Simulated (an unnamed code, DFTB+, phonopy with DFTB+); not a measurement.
**HfBe2 (P6/mmm): cheap methods against DFT phonons**

Wanted: phonons of HfBe2 (P6/mmm) from tight binding beside DFT, with their cost.

Method: DFT PBEsol, scalar-relativistic, plane waves, PAW (first level), in the unnamed code.

### 1. The starting structure

The structure is hexagonal, space group P6/mmm (No. 191). The conventional cell has a = 3.780 Å, b = 3.780 Å, c = 3.170 Å, α = 90.00°, β = 90.00°, γ = 120.00°. Hf has 12 Be at 2.70 Å nearest. Be has 3 Be at 2.18 Å and 6 Hf at 2.70 Å nearest. Farther neighbours are not listed.

### 2. A first look

A cheap run with smearing and empty bands tells whether the crystal has a gap, which sets the smearing width and the k meshes later on.

File input.yaml:

```yaml
crystal:
  lattice:
    - [3.77950133, 0.0, 0.0]
    - [-1.88975067, 3.27314417, 0.0]
    - [0.0, 0.0, 3.1699582]
  atoms:
    - { symbol: Hf, position: [0.0, 0.0, 0.0] }
    - { symbol: Be, position: [0.33333333, 0.66666667, 0.5] }
    - { symbol: Be, position: [0.66666667, 0.33333333, 0.5] }
kpoints:
  mp_grid: { grid: [6, 6, 6] }
hamiltonian:
  xc: pbesol
scf:
  occupations: { method: gaussian, width: 0.1 }
output:
  forces: true
  stress: true
  eigenvalues: true
```

The run is started by

```console
> dft run input.yaml --threads 2 --pin off --max-ram 5120MiB --backend cpu --events-out ev --progress --plain --runs-dir out
```

Numbers of over 12 decimals in the logs are rounded to 6 here.

Log:

```text
Engine: dft, x86_64-unknown-linux-gnu
Pseudopotentials: kind: paw
Pseudopotential: Hf, paw, valence charge 26, recommended cutoff 420 eV (normal), Hf.paw
Pseudopotential: Be, paw, valence charge 2, recommended cutoff 420 eV (normal), Be.paw
Functional definition: PBEsol
  exchange = pbesol_x
  correlation = pbesol_c
Crystal: 3 atoms, lattice volume = 39.215 Å³
Basis set: ecut = 420 eV, 767 PW (Γ), exchange–correlation on 54×54×48 points (8 copies of the dense FFT grid, shifted against one another)
Bands: 19, of which v1, the nominal top of the filled ones, is band 15 counted from 1 (14 counted from 0)
Symmetry: 24 space group operations
Space group: P6/mmm (ITA 191), of the structure as read, at distance tolerance 3.4e-5 Å
k-points: 28 of 216
Non-local potential: Hf, projectors of the file, l = 0: 3, l = 1: 2, l = 2: 2, l = 3: 3
Non-local potential: Be, projectors of the file, l = 0: 2, l = 1: 2, l = 2: 1
[...]
E_core_change = 1.270154  (= ΣΔE_core)
  E_smearing   = -0.005223  (= −TS)
  E_closure    = -0.000000  (closes the sum)
  Σ components = -15779.230801   (vs F -15779.230801, Δ=0.00e0)
--- Forces (eV/Å), atoms counted from 1 ---
  atom   1  Hf     0.00000000    -0.00000000     0.00000000
  atom   2  Be     0.00000000    -0.00000000     0.00000000
  atom   3  Be    -0.00000000     0.00000000    -0.00000000
  max |Σ_I F_I| component: 4.63e-18 eV/Å
--- Stress (GPa, compression-positive) ---
       -1.742029       0.000000      -0.000000
        0.000000      -1.742029       0.000000
       -0.000000       0.000000      -3.873580
  P = ⅓ Tr σ = -2.4525 GPa (-24.525 kbar)
--- Band table (eV; the first three rows and the last of 28) ---
  k-point 0: bands = [... 11 lower, 5.3981, 12.3883, 12.3883, 12.9793, 17.2644, 17.9734, 17.9734, 19.1201]
  k-point 1: bands = [... 11 lower, 5.8771, 12.7259, 12.7619, 12.7619, 15.9892, 15.9892, 17.0606, 19.4988]
  k-point 2: bands = [... 11 lower, 7.1537, 11.1813, 13.8523, 13.8523, 14.3928, 14.3928, 18.1416, 18.1416]
  k-point 27: bands = [... 11 lower, 9.8961, 9.8961, 12.4320, 12.4320, 12.7868, 16.6039, 19.7386, 19.7386]
[key lines of the parts left out:]
SCF converged after 6 iterations
Free energy (F): -15779.230801 eV
Fermi energy:    13.296324 eV
```

Run time: 0.4 s. Hardware: 2 threads of AMD EPYC 9R45, shared host; peak memory 0.37 GiB; 0.64 s of CPU time.

Worked out from the results:

```yaml
pressure: -2.453 GPa
volume_per_atom: 13.07 Å³
gap_on_the_k_mesh: 0 eV
```

No gap opens on this mesh, so smearing is kept; the start stands at -2.5 GPa.

### 3. Relaxation

Harmonic phonons need atoms free of forces, and the cell at zero pressure is wanted, so the reference level first brings cell and atoms to rest.

input.yaml: that of step 2 with these lines changed.

```diff
@@ -10,3 +10,3 @@
 kpoints:
-  mp_grid: { grid: [6, 6, 6] }
+  mp_grid: { grid: [12, 12, 12] }
 hamiltonian:
@@ -19 +19,6 @@
   eigenvalues: true
+relax:
+  adjacent_minimum: "off"
+  f_tol: 0.005
+  max_steps: 80
+  cell: { stress_tol: 0.05 }
```

Log:

```text
[...]
Crystal: 3 atoms, lattice volume = 39.215 Å³
Basis set: ecut = 420 eV, 767 PW (Γ), exchange–correlation on 54×54×48 points (8 copies of the dense FFT grid, shifted against one another)
Bands: 19, of which v1, the nominal top of the filled ones, is band 15 counted from 1 (14 counted from 0)
Symmetry: 24 space group operations
[...]
k-points: 133 of 1728
[...]
SCF iter   1: F=—  HF=-15779.221614 eV  |F-HF|=—  |Δ(HF+E_count)|=         —  Δρ=6.62e-3  dr2=2.77e-2  ethr=1.77e-3  ⟨swp⟩=5.0  Hψ=10821  notcnv=0
[...]
SCF iter   6: F=-15779.213592 eV  HF=-15779.213592 eV  |F-HF|=6.64e-8  |Δ(HF+E_count)|=   7.58e-7  Δρ=1.16e-5  dr2=7.95e-8  ethr=3.33e-10  ⟨swp⟩=6.1  Hψ=11950  notcnv=0
SCF 1 converged in 6 iterations: F = -15779.213592 eV  dr2 = 7.95e-8
[...]
relax step   1: F+E_penalty+E_count = -15779.21359185 eV  Δ(F+E_penalty+E_count) = +0.000e0 eV  max|allowed force component| = 4.549e-17 eV/Å  Δτ_max = 0.0000 Å  P = -2.388 GPa  Ω = 39.215 Å³  (6 SCF iters, dr2 threshold 1.00e-7 eV, accepted)
[...]
relax step   2: F+E_penalty+E_count = -15779.20920746 eV  Δ(F+E_penalty+E_count) = +4.384e-3 eV  max|allowed force component| = 4.756e-17 eV/Å  Δτ_max = 0.0000 Å  P = +2.987 GPa  Ω = 37.687 Å³  energy of the carried Pulay correction = +3.556e-4 eV  (6 SCF iters, dr2 threshold 3.00e-7 eV, rejected (line search))
[...]
relax step   4: F+E_penalty+E_count = -15779.21933353 eV  Δ(F+E_penalty+E_count) = -5.340e-5 eV  max|allowed force component| = 1.141e-16 eV/Å  Δτ_max = 0.0000 Å  P = +0.002 GPa  Ω = 38.491 Å³  energy of the carried Pulay correction = +1.651e-4 eV  (4 SCF iters, dr2 threshold 1.16e-7 eV, accepted)
[...]
relax step   6: F+E_penalty+E_count = -15779.21919124 eV  Δ(F+E_penalty+E_count) = +1.602e-4 eV  max|allowed force component| = 3.084e-17 eV/Å  Δτ_max = 0.0000 Å  P = -0.003 GPa  Ω = 38.490 Å³  stress off target by 5.27e-3 GPa  SCF on the basis re-selected at this cell (its energy is not comparable with the rows above)  (6 SCF iters)
basis re-selected at this cell: Δ(F+E_penalty+E_count) = +1.602e-4 eV, ΔP = -0.003 GPa vs the last step (what re-selecting the basis moved, of the pressure what is left beyond the Pulay correction that the steps carried, after the strain that the cell walked since its last selection, with what the two solves' SCF thresholds leave and, on support functions, any second-order correction that the steps lacked; it is no m [...]
SCF converged after 6 iterations
Free energy (F): -15779.219191 eV
[...]
Internal energy: -15779.210802 eV  (E = F + TS)
E sigma→0 (E₀):  -15779.214996 eV
Entropy (-TS):   -0.008390 eV (-2.797 meV/atom)
Fermi energy:    13.707353 eV
[...]
--- Stress (GPa, compression-positive) ---
       -0.005274       0.000000       0.000000
        0.000000      -0.005274       0.000000
        0.000000       0.000000       0.000424
  P = ⅓ Tr σ = -0.0034 GPa (-0.034 kbar)
--- Band table (eV; the first three rows and the last of 133) ---
  k-point 0: bands = [... 11 lower, 5.6200, 12.6314, 12.6314, 13.2357, 17.6452, 18.3685, 18.3685, 19.4822]
  k-point 1: bands = [... 11 lower, 5.7454, 12.7272, 12.7272, 13.2150, 17.4462, 17.4462, 17.5078, 19.9087]
  k-point 2: bands = [... 11 lower, 6.1086, 13.0082, 13.0129, 13.0129, 16.3118, 16.3118, 17.4309, 19.8488]
  k-point 132: bands = [... 11 lower, 10.1348, 10.1348, 12.7101, 12.7101, 13.1007, 16.9814, 20.1610, 20.1610]
--- Relaxed structure (5 steps of the walk, 4 accepted, 1 SCFs on fresh bases) ---
  F+E_penalty+E_count = -15779.21919124 eV   max|allowed force component| = 3.084e-17 eV/Å   (the final SCF, on the basis selected at the relaxed cell)
  cell:  # Å, volume = 38.4896 Å³
    - [3.759442, 2.8714298894126253e-9, 9.30454333313809e-19]
    - [-1.879721, 3.255772, -4.652271672723651e-19]
    - [7.803943123757955e-19, 0, 3.144608]
  atoms:
    - { symbol: Hf, position: [0, 0, 0] }
    - { symbol: Be, position: [0.333333, 0.666667, 0.5] }
    - { symbol: Be, position: [0.666667, 0.333333, 0.5] }
```

Wall time 6 s (2 threads); peak memory 0.47 GiB.

Relaxation path:

```
step  energy less that of the first step (eV)  largest force component (eV/Å)  pressure (GPa)  volume (Å³)
   1                                   0.0000                          0.0000           -2.39        39.22
   2                                   0.0044                          0.0000            2.99        37.69
   3                                  -0.0057                          0.0000            0.01        38.48
   4                                  -0.0057                          0.0000            0.00        38.49
   5                                  -0.0058                          0.0000            0.00        38.49
  6*                                  -0.0056                          0.0000            0.00        38.49
```

Relaxation steps marked * repeat the geometry before them on a plane-wave basis chosen anew for their cell, so energy and pressure can jump there. Relaxation step 2 was tried and not accepted.

Forces are held to the 24 operations that the run works with; a distortion that breaks them can't arise in this run.

```csv
"conventional cell, symmetrised",before,after,change
a (Å),3.780,3.759,-0.5 %
b (Å),3.780,3.759,-0.5 %
c (Å),3.170,3.145,-0.8 %
volume (Å³/atom),13.07,12.83,-1.8 %
```

Final coordinates:

```xyz
3
Lattice="3.7594 0.0000 0.0000 -1.8797 3.2558 0.0000 0.0000 0.0000 3.1446" Properties=species:S:1:pos:R:3 pbc="T T T"
Hf    0.0000    0.0000    0.0000
Be    0.0000    2.1705    1.5723
Be    1.8797    1.0853    1.5723
```

Numbers from this step:

```
pressure        : -0.003375 GPa
volume per atom : 12.83 Å³
```

### 4. Tight relaxation

Linear response wants forces and stress near zero, so the relaxation is tightened. Mesh or smearing change with it, which can move the cell a little.

input.yaml, the sections that differ from step 3:

```yaml
crystal:
  lattice:
    - [3.7594415949, 2.9e-09, 0.0]
    - [-1.8797207999, 3.2557719238, 0.0]
    - [0.0, 0.0, 3.1446077796]
  atoms:
    - { symbol: Hf, position: [0.0, 0.0, 0.0] }
    - { symbol: Be, position: [0.3333333333, 0.6666666667, 0.5] }
    - { symbol: Be, position: [0.6666666667, 0.3333333333, 0.5] }
scf:
  occupations: { method: methfessel_paxton, width: 0.15 }
relax:
  adjacent_minimum: "off"
  f_tol: 0.001
  max_steps: 60
  cell: { stress_tol: 0.01 }
# kpoints, hamiltonian, output: as in step 3
```

Log:

```text
[...]
Crystal: 3 atoms, lattice volume = 38.490 Å³
Basis set: ecut = 420 eV, 755 PW (Γ), exchange–correlation on 54×54×48 points (8 copies of the dense FFT grid, shifted against one another)
Bands: 19, of which v1, the nominal top of the filled ones, is band 15 counted from 1 (14 counted from 0)
Symmetry: 24 space group operations
[...]
k-points: 133 of 1728
[...]
SCF iter   1: F=—  HF=-15779.223319 eV  |F-HF|=—  |Δ(HF+E_count)|=         —  Δρ=6.83e-3  dr2=2.83e-2  ethr=1.77e-3  ⟨swp⟩=5.0  Hψ=10666  notcnv=0
[...]
SCF iter   6: F=-15779.215152 eV  HF=-15779.215152 eV  |F-HF|=7.06e-8  |Δ(HF+E_count)|=   8.59e-7  S|Δr|=    0.00e0  Δρ=1.22e-5  dr2=8.85e-8  ethr=3.33e-10  ⟨swp⟩=6.0  Hψ=11815  notcnv=0
SCF 1 converged in 6 iterations: F = -15779.215152 eV  dr2 = 8.85e-8
[...]
relax step   1: F+E_penalty+E_count = -15779.21515230 eV  Δ(F+E_penalty+E_count) = +0.000e0 eV  max|allowed force component| = 3.469e-17 eV/Å  Δτ_max = 0.0000 Å  P = -0.010 GPa  Ω = 38.490 Å³  (6 SCF iters, dr2 threshold 1.00e-7 eV, accepted)
[...]
relax step   2: F+E_penalty+E_count = -15779.21515311 eV  Δ(F+E_penalty+E_count) = -8.085e-7 eV  max|allowed force component| = 3.392e-17 eV/Å  Δτ_max = 0.0000 Å  P = -0.008 GPa  Ω = 38.488 Å³  energy of the carried Pulay correction = +1.489e-7 eV  (4 SCF iters, dr2 threshold 1.05e-9 eV, accepted)
[...]
relax step   4: F+E_penalty+E_count = -15779.21515209 eV  Δ(F+E_penalty+E_count) = +2.001e-6 eV  max|allowed force component| = 1.542e-17 eV/Å  Δτ_max = 0.0000 Å  P = +0.006 GPa  Ω = 38.484 Å³  stress off target by 6.75e-3 GPa  SCF on the basis re-selected at this cell (its energy is not comparable with the rows above)  (7 SCF iters)
[...]
SCF converged after 7 iterations
Stability not checked: this state was not tested for a lower state beside it, because cold or Methfessel-Paxton smearing, or corrected tetrahedra, fill the levels in a way that the test cannot read (fill_not_monotonic; see scf.lower_state_search)
Free energy (F): -15779.215152 eV
[...]
Internal energy: -15779.214964 eV  (E = F + TS)
E sigma→0 (E₀):  -15779.215105 eV
Entropy (-TS):   -0.000188 eV (-0.063 meV/atom)
Fermi energy:    13.708550 eV
[...]
--- Stress (GPa, compression-positive) ---
        0.006072       0.000000       0.000000
        0.000000       0.006072       0.000000
        0.000000       0.000000       0.006747
  P = ⅓ Tr σ = 0.0063 GPa (0.063 kbar)
--- Band table (eV; the first three rows and the last of 133) ---
  k-point 0: bands = [... 11 lower, 5.6215, 12.6342, 12.6342, 13.2378, 17.6440, 18.3697, 18.3697, 19.4863]
  k-point 1: bands = [... 11 lower, 5.7470, 12.7300, 12.7300, 13.2167, 17.4485, 17.4485, 17.5072, 19.9138]
  k-point 2: bands = [... 11 lower, 6.1101, 13.0091, 13.0156, 13.0156, 16.3144, 16.3144, 17.4314, 19.8536]
  k-point 132: bands = [... 11 lower, 10.1363, 10.1363, 12.7121, 12.7121, 13.1018, 16.9849, 20.1646, 20.1646]
--- Relaxed structure (3 steps of the walk, 3 accepted, 1 SCFs on fresh bases) ---
[...]
cell:  # Å, volume = 38.4844 Å³
    - [3.758968, 2.8641471070599077e-9, 0.0]
    - [-1.879484, 3.255362, 0.0]
    - [0.0, 0.0, 3.144974]
  atoms:
    - { symbol: Hf, position: [0, 0, 0.0] }
    - { symbol: Be, position: [0.333333, 0.666667, 0.5] }
    - { symbol: Be, position: [0.666667, 0.333333, 0.5] }
```

Wall time 4 s (2 threads); peak memory 0.47 GiB; 7.5 s of CPU time.

Little changed from the start: no atom moved by 0.005 Å and no cell edge by 0.1 %.

Worked out from the results:

| Quantity | Value |
| --- | --- |
| pressure | 0.006297 GPa |

The pressure is down to 0.006 GPa, small enough for phonons.

[end of part 1 of 4]

[Host names and launcher messages were left out of these logs when they were recorded.]

[Logs are printed without paths, hosts, clocks, repeated set-up lines and the standing remarks that a program may print on its own settings, such as how far it seeks lower states.]

[Hosts, paths, dates, database ids (printed as entryN), source tags and the programs' standing remarks are cut or masked in the printed files.]
